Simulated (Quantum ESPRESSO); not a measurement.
# KClO2: valence-band photoemission, part 12 of 16

Wanted: projected DOS of KClO2, weighted into photoemission and X-ray emission spectra, at several levels of theory.

Quantum ESPRESSO 7.5; DFT, PBEsol, plane waves, ultrasoft GBRV pseudopotentials, scalar-relativistic (the session's first sound run).

So far. Step 9 (With LDA: bands): At this level the gap is 2.11 eV on the path. Step 10 (A coarser DOS mesh: self-consistent run): The run ends at a pressure of 0.12 GPa, with forces up to 0.49 eV/Å.

**12. Projected DOS and spectra**

projwfc.x splits the states by atom and shell, which the spectra need, since each shell has its own cross section.

projwfc.in reads:

```
&projwfc
  prefix = 'pes'
  outdir = './tmp'
  filpdos = 'pes'
  ngauss = 0
  degauss = 0.02205
  DeltaE = 0.05
  Emin = -23.92
  Emax = 18.08
/
```

Command:

```bash
$ OMP_NUM_THREADS=1 mpirun -n 4 projwfc.x -nk 4 -in projwfc.in > projwfc.out
```

The program printed:

```text
[banner, memory and clock lines left out]
Program PROJWFC v.7.5 starts

          URL

     ./tmp/pes.save/

     IMPORTANT: XC functional enforced from input :
     Exchange-correlation= PBESOL
                           (   1   4  10   8   0   0   0)
     Any further DFT definition will be discarded
     Please, verify this is what you really want

     G-vector sticks info

     Check: negative core charge=   -0.000002

     negative rho (up, down):  2.570E-02 0.000E+00

     Gaussian broadening (read from input): ngauss,degauss=   0    0.022050

     Calling projwave ....

  Problem Sizes
  natomwfc =           40
  nbnd     =           48
  nkstot   =           14
  npwx     =         4188
  nkb      =          124

     Atomic states used for projection
     (read from pseudopotential files):

     state #   1: atom   1 (K  ), wfc  1 (l=0 m= 1)
     state #   2: atom   1 (K  ), wfc  2 (l=1 m= 1)
     state #   3: atom   1 (K  ), wfc  2 (l=1 m= 2)
     state #   4: atom   1 (K  ), wfc  2 (l=1 m= 3)
     state #   5: atom   1 (K  ), wfc  3 (l=0 m= 1)
     state #   6: atom   1 (K  ), wfc  4 (l=1 m= 1)
     state #   7: atom   1 (K  ), wfc  4 (l=1 m= 2)
     state #   8: atom   1 (K  ), wfc  4 (l=1 m= 3)
     state #   9: atom   2 (K  ), wfc  1 (l=0 m= 1)
     state #  10: atom   2 (K  ), wfc  2 (l=1 m= 1)
     state #  11: atom   2 (K  ), wfc  2 (l=1 m= 2)
     state #  12: atom   2 (K  ), wfc  2 (l=1 m= 3)
     state #  13: atom   2 (K  ), wfc  3 (l=0 m= 1)
     state #  14: atom   2 (K  ), wfc  4 (l=1 m= 1)
     state #  15: atom   2 (K  ), wfc  4 (l=1 m= 2)
     state #  16: atom   2 (K  ), wfc  4 (l=1 m= 3)
     state #  17: atom   3 (Cl ), wfc  1 (l=0 m= 1)
     state #  18: atom   3 (Cl ), wfc  2 (l=1 m= 1)
     state #  19: atom   3 (Cl ), wfc  2 (l=1 m= 2)
     state #  20: atom   3 (Cl ), wfc  2 (l=1 m= 3)
     state #  21: atom   4 (Cl ), wfc  1 (l=0 m= 1)
     state #  22: atom   4 (Cl ), wfc  2 (l=1 m= 1)
     state #  23: atom   4 (Cl ), wfc  2 (l=1 m= 2)
     state #  24: atom   4 (Cl ), wfc  2 (l=1 m= 3)
     state #  25: atom   5 (O  ), wfc  1 (l=0 m= 1)
     state #  26: atom   5 (O  ), wfc  2 (l=1 m= 1)
     state #  27: atom   5 (O  ), wfc  2 (l=1 m= 2)
     state #  28: atom   5 (O  ), wfc  2 (l=1 m= 3)
     state #  29: atom   6 (O  ), wfc  1 (l=0 m= 1)
     state #  30: atom   6 (O  ), wfc  2 (l=1 m= 1)
     state #  31: atom   6 (O  ), wfc  2 (l=1 m= 2)
     state #  32: atom   6 (O  ), wfc  2 (l=1 m= 3)
     state #  33: atom   7 (O  ), wfc  1 (l=0 m= 1)
     state #  34: atom   7 (O  ), wfc  2 (l=1 m= 1)
     state #  35: atom   7 (O  ), wfc  2 (l=1 m= 2)
     state #  36: atom   7 (O  ), wfc  2 (l=1 m= 3)
     state #  37: atom   8 (O  ), wfc  1 (l=0 m= 1)
     state #  38: atom   8 (O  ), wfc  2 (l=1 m= 1)
     state #  39: atom   8 (O  ), wfc  2 (l=1 m= 2)
     state #  40: atom   8 (O  ), wfc  2 (l=1 m= 3)

 k =   0.0000000000  0.0000000000  0.0000000000
==== e(   1) =   -24.56710 eV ====
     psi = 0.488*[#   1]+0.488*[#   9]+0.012*[#   5]+0.012*[#  13]
    |psi|^2 = 1.000
==== e(   2) =   -24.53076 eV ====
     psi = 0.497*[#   1]+0.497*[#   9]
    |psi|^2 = 1.000
==== e(   3) =   -18.65282 eV ====
     psi = 0.182*[#  17]+0.182*[#  21]+0.093*[#  25]+0.093*[#  29]+0.093*[#  33]
          +0.093*[#  37]+0.060*[#   5]+0.060*[#  13]+0.020*[#  20]+0.020*[#  24]
          +0.016*[#  27]+0.016*[#  31]+0.016*[#  35]+0.016*[#  39]+0.007*[#  28]
          +0.007*[#  32]+0.007*[#  36]+0.007*[#  40]+0.002*[#   1]+0.002*[#   9]

    |psi|^2 = 0.994
==== e(   4) =   -18.63346 eV ====
     psi = 0.167*[#  17]+0.167*[#  21]+0.088*[#   6]+0.088*[#  14]+0.086*[#  25]
          +0.086*[#  29]+0.086*[#  33]+0.086*[#  37]+0.022*[#  20]+0.022*[#  24]
          +0.017*[#  27]+0.017*[#  31]+0.017*[#  35]+0.017*[#  39]+0.007*[#  28]
          +0.007*[#  32]+0.007*[#  36]+0.007*[#  40]
    |psi|^2 = 0.994
==== e(   5) =   -15.03001 eV ====
     psi = 0.189*[#  25]+0.189*[#  29]+0.189*[#  33]+0.189*[#  37]+0.097*[#  19]
          +0.097*[#  23]+0.005*[#  27]+0.005*[#  31]+0.005*[#  35]+0.005*[#  39]
          +0.005*[#  28]+0.005*[#  32]+0.005*[#  36]+0.005*[#  40]
    |psi|^2 = 0.988
==== e(   6) =   -15.03000 eV ====
     psi = 0.190*[#  25]+0.190*[#  29]+0.190*[#  33]+0.190*[#  37]+0.096*[#  19]
          +0.096*[#  23]+0.005*[#  27]+0.005*[#  31]+0.005*[#  35]+0.005*[#  39]
          +0.004*[#  28]+0.004*[#  32]+0.004*[#  36]+0.004*[#  40]
    |psi|^2 = 0.989
==== e(   7) =    -8.71544 eV ====
     psi = 0.261*[#   2]+0.261*[#  10]+0.107*[#  17]+0.107*[#  21]+0.040*[#  25]
          +0.040*[#  29]+0.040*[#  33]+0.040*[#  37]+0.012*[#   6]+0.012*[#  14]
          +0.010*[#  27]+0.010*[#  31]+0.010*[#  35]+0.010*[#  39]+0.009*[#  20]
          +0.009*[#  24]+0.004*[#  28]+0.004*[#  32]+0.004*[#  36]+0.004*[#  40]
          +0.003*[#   4]+0.003*[#  12]
    |psi|^2 = 1.000
==== e(   8) =    -8.26016 eV ====
     psi = 0.211*[#  17]+0.211*[#  21]+0.106*[#  25]+0.106*[#  29]+0.106*[#  33]
          +0.106*[#  37]+0.035*[#  20]+0.035*[#  24]+0.010*[#  27]+0.010*[#  31]
          +0.010*[#  35]+0.010*[#  39]+0.009*[#  28]+0.009*[#  32]+0.009*[#  36]
          +0.009*[#  40]+0.002*[#   5]+0.002*[#  13]
    |psi|^2 = 0.998
==== e(   9) =    -8.14286 eV ====
     psi = 0.484*[#   4]+0.484*[#  12]+0.005*[#   8]+0.005*[#  16]+0.003*[#   2]
          +0.003*[#  10]+0.003*[#  20]+0.003*[#  24]+0.002*[#  27]+0.002*[#  31]
          +0.002*[#  35]+0.002*[#  39]
    |psi|^2 = 1.000
==== e(  10) =    -8.09941 eV ====
     psi = 0.489*[#   3]+0.489*[#  11]+0.005*[#   7]+0.005*[#  15]+0.001*[#  28]
          +0.001*[#  32]+0.001*[#  36]+0.001*[#  40]+0.001*[#  27]+0.001*[#  31]
          +0.001*[#  35]+0.001*[#  39]
    |psi|^2 = 1.000
==== e(  11) =    -8.07357 eV ====
     psi = 0.479*[#   4]+0.479*[#  12]+0.012*[#   2]+0.012*[#  10]+0.009*[#   8]
          +0.009*[#  16]
    |psi|^2 = 1.000
==== e(  12) =    -8.06106 eV ====
     psi = 0.488*[#   3]+0.488*[#  11]+0.010*[#   7]+0.010*[#  15]
    |psi|^2 = 1.000
==== e(  13) =    -7.98317 eV ====
     psi = 0.470*[#   2]+0.470*[#  10]+0.013*[#   6]+0.013*[#  14]+0.012*[#   4]
          +0.012*[#  12]+0.002*[#  26]+0.002*[#  30]+0.002*[#  34]+0.002*[#  38]

    |psi|^2 = 1.000
==== e(  14) =    -7.73251 eV ====
     psi = 0.218*[#   2]+0.218*[#  10]+0.110*[#  17]+0.110*[#  21]+0.064*[#  25]
          +0.064*[#  29]+0.064*[#  33]+0.064*[#  37]+0.030*[#  20]+0.030*[#  24]
[...]
|psi|^2 = 0.999
==== e(  15) =    -3.32165 eV ====
     psi = 0.237*[#  20]+0.237*[#  24]+0.094*[#  27]+0.094*[#  31]+0.094*[#  35]
[...]
+0.001*[#   9]
    |psi|^2 = 0.993
==== e(  16) =    -3.30774 eV ====
[...]
psi = 0.002*[#  26]+0.002*[#  30]+0.002*[#  34]+0.002*[#  38]
[...]
+0.002*[#  36]+0.002*[#  37]+0.002*[#  40]
[...]
k =   0.0000000000  0.0000000000 -0.3002389548
[...]
psi = 0.471*[#   1]+0.471*[#   9]+0.028*[#   6]+0.028*[#  14]
[...]
psi = 0.471*[#   1]+0.471*[#   9]+0.028*[#   6]+0.028*[#  14]
[...]
+0.002*[#   1]+0.002*[#   9]
[...]
+0.002*[#   1]+0.002*[#   9]
[...]
+0.005*[#  28]+0.005*[#  32]+0.005*[#  36]+0.005*[#  40]
[...]
+0.005*[#  28]+0.005*[#  32]+0.005*[#  36]+0.005*[#  40]
[...]
+0.002*[#   4]+0.002*[#  12]+0.001*[#   6]+0.001*[#  14]
[...]
+0.002*[#   4]+0.002*[#  12]+0.001*[#   6]+0.001*[#  14]
[...]
+0.003*[#  10]+0.001*[#  20]+0.001*[#  24]
[...]
+0.003*[#  10]+0.001*[#  20]+0.001*[#  24]
[...]
psi = 0.489*[#   3]+0.489*[#  11]+0.007*[#   7]+0.007*[#  15]
[...]
psi = 0.489*[#   3]+0.489*[#  11]+0.007*[#   7]+0.007*[#  15]
[...]
+0.046*[#  25]+0.046*[#  29]+0.046*[#  33]+0.046*[#  37]
[...]
+0.046*[#  25]+0.046*[#  29]+0.046*[#  33]+0.046*[#  37]
[...]
+0.003*[#  38]+0.002*[#   1]+0.002*[#   9]
[...]
+0.003*[#  38]+0.002*[#   1]+0.002*[#   9]
[...]
+0.001*[#  33]+0.001*[#  37]
[...]
+0.001*[#  33]+0.001*[#  37]
[...]
+0.006*[#  24]
[...]
+0.006*[#  24]
[...]
+0.031*[#  36]+0.031*[#  40]+0.001*[#  19]+0.001*[#  23]
[...]
+0.031*[#  36]+0.031*[#  40]+0.001*[#  19]+0.001*[#  23]
[...]
+0.001*[#  38]
[...]
+0.001*[#  38]
[...]
psi = 0.020*[#   7]+0.020*[#  15]
[...]
psi = 0.020*[#   7]+0.020*[#  15]
[...]
+0.001*[#  38]+0.001*[#  39]
[...]
+0.001*[#  38]+0.001*[#  39]
[...]
k =   0.1801917465  0.1735487328  0.0000000000
[...]
+0.002*[#   9]
[...]
+0.001*[#   7]+0.001*[#  15]
[...]
+0.004*[#   3]+0.004*[#  11]
[...]
+0.001*[#  21]
[...]
+0.002*[#  11]
[...]
+0.001*[#  10]
[...]
+0.002*[#  19]+0.002*[#  23]
[...]
+0.002*[#  10]
[...]
+0.002*[#   6]+0.002*[#  14]
[...]
+0.008*[#  18]+0.008*[#  22]
[...]
+0.002*[#  18]+0.002*[#  22]
[...]
k =   0.1801917465  0.1735487328 -0.3002389548
[...]
k =  -0.3603834929 -0.3470974656  0.0000000000
[...]
psi = 0.495*[#   1]+0.495*[#   9]+0.003*[#   5]+0.003*[#  13]
[...]
psi = 0.489*[#   1]+0.489*[#   9]+0.009*[#   5]+0.009*[#  13]
[...]
psi = 0.014*[#   5]+0.014*[#  13]
[...]
psi = 0.025*[#   5]+0.025*[#  13]
[...]
psi = 0.002*[#  26]+0.002*[#  30]+0.002*[#  34]+0.002*[#  38]
[...]
k =  -0.3603834929 -0.3470974656 -0.3002389548
[...]
+0.002*[#  38]
[...]
+0.007*[#  31]+0.007*[#  35]+0.007*[#  39]+0.006*[#   1]+0.006*[# 
[... cut ...]
[#  15]
[...]
psi = 0.488*[#   2]+0.488*[#  10]+0.010*[#   6]+0.010*[#  14]
[...]
+0.001*[#  21]
[...]
+0.001*[#   8]+0.001*[#  16]
[...]
+0.004*[#   2]+0.004*[#  10]
[...]
+0.001*[#  14]
[...]
+0.001*[#  18]+0.001*[#  22]
[...]
+0.002*[#  16]
[...]
+0.001*[#  33]+0.001*[#  37]
[...]
+0.003*[#  21]+0.002*[#   6]+0.002*[#  14]
[...]
+0.158*[#  22]+0.001*[#   8]+0.001*[#  16]
[...]
+0.002*[#  14]+0.001*[#   1]+0.001*[#   9]
[...]
+0.007*[#   5]+0.007*[#  13]
[...]
+0.002*[#  14]
[...]
+0.003*[#   8]+0.003*[#  16]
[...]
+0.001*[#  24]
[...]
+0.001*[#  14]
[...]
+0.002*[#  37]
[...]
+0.003*[#  25]+0.003*[#  29]+0.003*[#  33]+0.003*[#  37]
[...]
+0.009*[#  18]+0.009*[#  22]+0.001*[#   6]+0.001*[#  14]
[...]
+0.001*[#  25]+0.001*[#  29]+0.001*[#  33]+0.001*[#  37]
[...]
+0.003*[#  16]+0.001*[#   6]+0.001*[#  14]
[...]
+0.002*[#  38]+0.002*[#   6]+0.002*[#  14]
[...]
+0.002*[#  28]+0.002*[#  32]+0.002*[#  36]+0.002*[#  40]
[...]
+0.002*[#   7]+0.002*[#  15]+0.001*[#   5]+0.001*[#  13]
[...]
+0.001*[#  12]+0.001*[#   3]+0.001*[#  11]
[...]
+0.002*[#  36]+0.002*[#  40]+0.001*[#  17]+0.001*[#  21]
[...]
k =  -0.1801917465 -0.5206461983 -0.3002389548
[...]
|psi|^2 = 1.000
==== e(   2) =   -24.54149 eV ====
     psi = 0.455*[#   1]+0.455*[#   9]+0.026*[#   6]+0.026*[#  14]+0.009*[#   5]
[...]
|psi|^2 = 1.000
==== e(   3) =   -18.55191 eV ====
     psi = 0.188*[#  17]+0.188*[#  21]+0.098*[#  25]+0.098*[#  29]+0.098*[#  33]
[...]
+0.001*[#   5]+0.001*[#  13]+0.001*[#   6]+0.001*[#  14]
    |psi|^2 = 0.995
==== e(   4) =   -18.55191 eV ====
     psi = 0.188*[#  17]+0.188*[#  21]+0.098*[#  25]+0.098*[#  29]+0.098*[#  33]
[...]
+0.001*[#   5]+0.001*[#  13]+0.001*[#   6]+0.001*[#  14]
    |psi|^2 = 0.995
==== e(   5) =   -15.16246 eV ====
     psi = 0.177*[#  25]+0.177*[#  29]+0.177*[#  33]+0.177*[#  37]+0.103*[#  19]
[...]
+0.002*[#   8]+0.002*[#  16]
    |psi|^2 = 0.992
==== e(   6) =   -15.16246 eV ====
     psi = 0.177*[#  25]+0.177*[#  29]+0.177*[#  33]+0.177*[#  37]+0.103*[#  19]
[...]
+0.002*[#   8]+0.002*[#  16]
    |psi|^2 = 0.992
==== e(   7) =    -8.93732 eV ====
     psi = 0.164*[#  17]+0.164*[#  21]+0.084*[#  25]+0.084*[#  29]+0.084*[#  33]
          +0.084*[#  37]+0.046*[#   4]+0.046*[#  12]+0.042*[#  20]+0.042*[#  24]
          +0.013*[#   2]+0.013*[#  10]+0.011*[#  27]+0.011*[#  31]+0.011*[#  35]
          +0.011*[#  39]+0.011*[#  28]+0.011*[#  32]+0.011*[#  36]+0.011*[#  40]
          +0.009*[#   8]+0.009*[#  16]+0.006*[#   3]+0.006*[#  11]+0.003*[#   5]
          +0.003*[#  13]+0.002*[#   6]+0.002*[#  14]
    |psi|^2 = 0.999
==== e(   8) =    -8.93732 eV ====
     psi = 0.164*[#  17]+0.164*[#  21]+0.084*[#  25]+0.084*[#  29]+0.084*[#  33]
          +0.084*[#  37]+0.046*[#   4]+0.046*[#  12]+0.042*[#  20]+0.042*[#  24]
          +0.013*[#   2]+0.013*[#  10]+0.011*[#  27]+0.011*[#  31]+0.011*[#  35]
          +0.011*[#  39]+0.011*[#  28]+0.011*[#  32]+0.011*[#  36]+0.011*[#  40]
          +0.009*[#   8]+0.009*[#  16]+0.006*[#   3]+0.006*[#  11]+0.003*[#   5]
          +0.003*[#  13]+0.002*[#   6]+0.002*[#  14]
    |psi|^2 = 0.999
==== e(   9) =    -8.16838 eV ====
     psi = 0.309*[#   2]+0.309*[#  10]+0.129*[#   4]+0.129*[#  12]+0.048*[#   3]
          +0.048*[#  11]+0.002*[#   6]+0.002*[#  14]+0.
```

The job ended after 1.5 s (4 MPI ranks of Arm Neoverse V1, shared host).

Numbers from this step:

| Item | Value |
| --- | --- |
| gap from the DOS mesh | 2.192 eV |
| share of occupied states in no projected shell | 0.0103 of the occupied states in the window |

(Part 12 of 16 ends here.)

[Logs are printed without paths, hosts, clocks, repeated set-up lines and the standing remarks that a program may print on its own settings, such as how far it seeks lower states.]

[Hosts, paths, dates, database ids (printed as entryN), source tags and the programs' standing remarks are cut or masked in the printed files.]

[Maps of the electrostatic potential energy from the unnamed code leave out the sawtooth potential of an applied field or a dipole correction, so their vacuum need not be flat; work functions include it.]

[Peak lists hold at most the 14 tallest peaks of each spectrum; further lines can be left out.]
